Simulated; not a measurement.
## GaSb (F-43m): in-plane stress against strain, fitted and tested on a withheld row

The database entry behind the starting cell differs from later determinations by our own check (about 0.4 % long), so it need not match the best structure at ambient conditions.

System: GaSb (F-43m), 1 Ga and 1 Sb in the cell. From the study “GaSb (F-43m) under biaxial strain in the (001) plane”.

Method: DFT r2SCAN, scalar-relativistic, plane waves, PAW; PAW set soft_1. Settings shared by all rows: cutoff 500 eV, Gaussian occupations, smearing width 0.02 eV. Spin-orbit coupling is left out, which can matter for the heavy elements here. The PAW files were made for PBE; the program adapts parts of them to the functional of the run, but their partial waves stay those of PBE, an approximation that was not tested in this session. Only the zone centre was solved, so an instability at another wavevector cannot show here. The k mesh is shifted off Γ, so the gap on the mesh misses a band edge that lies there. The shift also lowers the symmetry that the program can use, which splits degenerate modes slightly; labels are left out.

Stress is positive in compression; energies are extrapolated to zero smearing, and E0 is that at rest; the edges not held and the atoms are relaxed in each cell; all runs use 12×12×12 k points and Gaussian smearing of 0.02 eV.

Results; the value marked ? is withheld:

```tsv
strain (%)	in-plane stress (GPa)
-4	4.251
-3	3.070
-2	1.969
-1	0.946
0	-0.006
1	?
2	-1.698
3	-2.448
4	-3.137
```

**Question.** Fit the rows given and predict the in-plane stress at strain = 1 %.

**Law.** Hooke's law makes the stress proportional to the strain at first, and higher-order elasticity bends the line, so a cubic is fitted; stress is positive in compression. In symbols, σ = c0 + c1 x + c2 x² + c3 x³, x in %, with in-plane stress in GPa.

**Fit.** Least squares on 8 rows gives c0 = -0.0051579, c1 = -0.9147, c2 = 0.035136 and c3 = -5.5016e-4.

```tsv
strain (%)	computed	fit	computed − fit
-4	4.251	4.2510	0.0000
-3	3.070	3.0700	0.0000
-2	1.969	1.9692	-0.0002
-1	0.946	0.9452	0.0008
0	-0.006	-0.0052	-0.0008
2	-1.698	-1.6984	0.0004
3	-2.448	-2.4479	-0.0001
4	-3.137	-3.1370	0.0000
```

The slope at zero strain gives a biaxial modulus of −100 c1 = 91.5 GPa in the (001) plane.

**Prediction.** At strain = 1 % the law predicts -0.8853 GPa. The computed value is -0.885 GPa, within one unit of its last digit of the prediction. The row lies between fitted rows, so this is an interpolation. The miss is of the size of the rounding of the printed values.

Measured cost of this study's runs, whether or not they are used above (r2SCAN, GaSb, 2 atoms, cutoff 500 eV), all on 4 threads of AMD EPYC 9B45 (Zen 5), shared host:

| run | k-mesh | runs | wall time |
| --- | --- | --- | --- |
| cell relaxation | 10×10×10 | 1 | 4 s |
| cell relaxation | 12×12×12 | 9 | 10 to 38 s each |
| DFPT phonons | 12×12×12 | 9 | 40 s to 2.3 min each |

[Logs are printed without paths, hosts, clocks, repeated set-up lines and the standing remarks that a program may print on its own settings, such as how far it seeks lower states.]

[Hosts, paths, dates, database ids (printed as entryN), source tags and the programs' standing remarks are cut or masked in the printed files.]
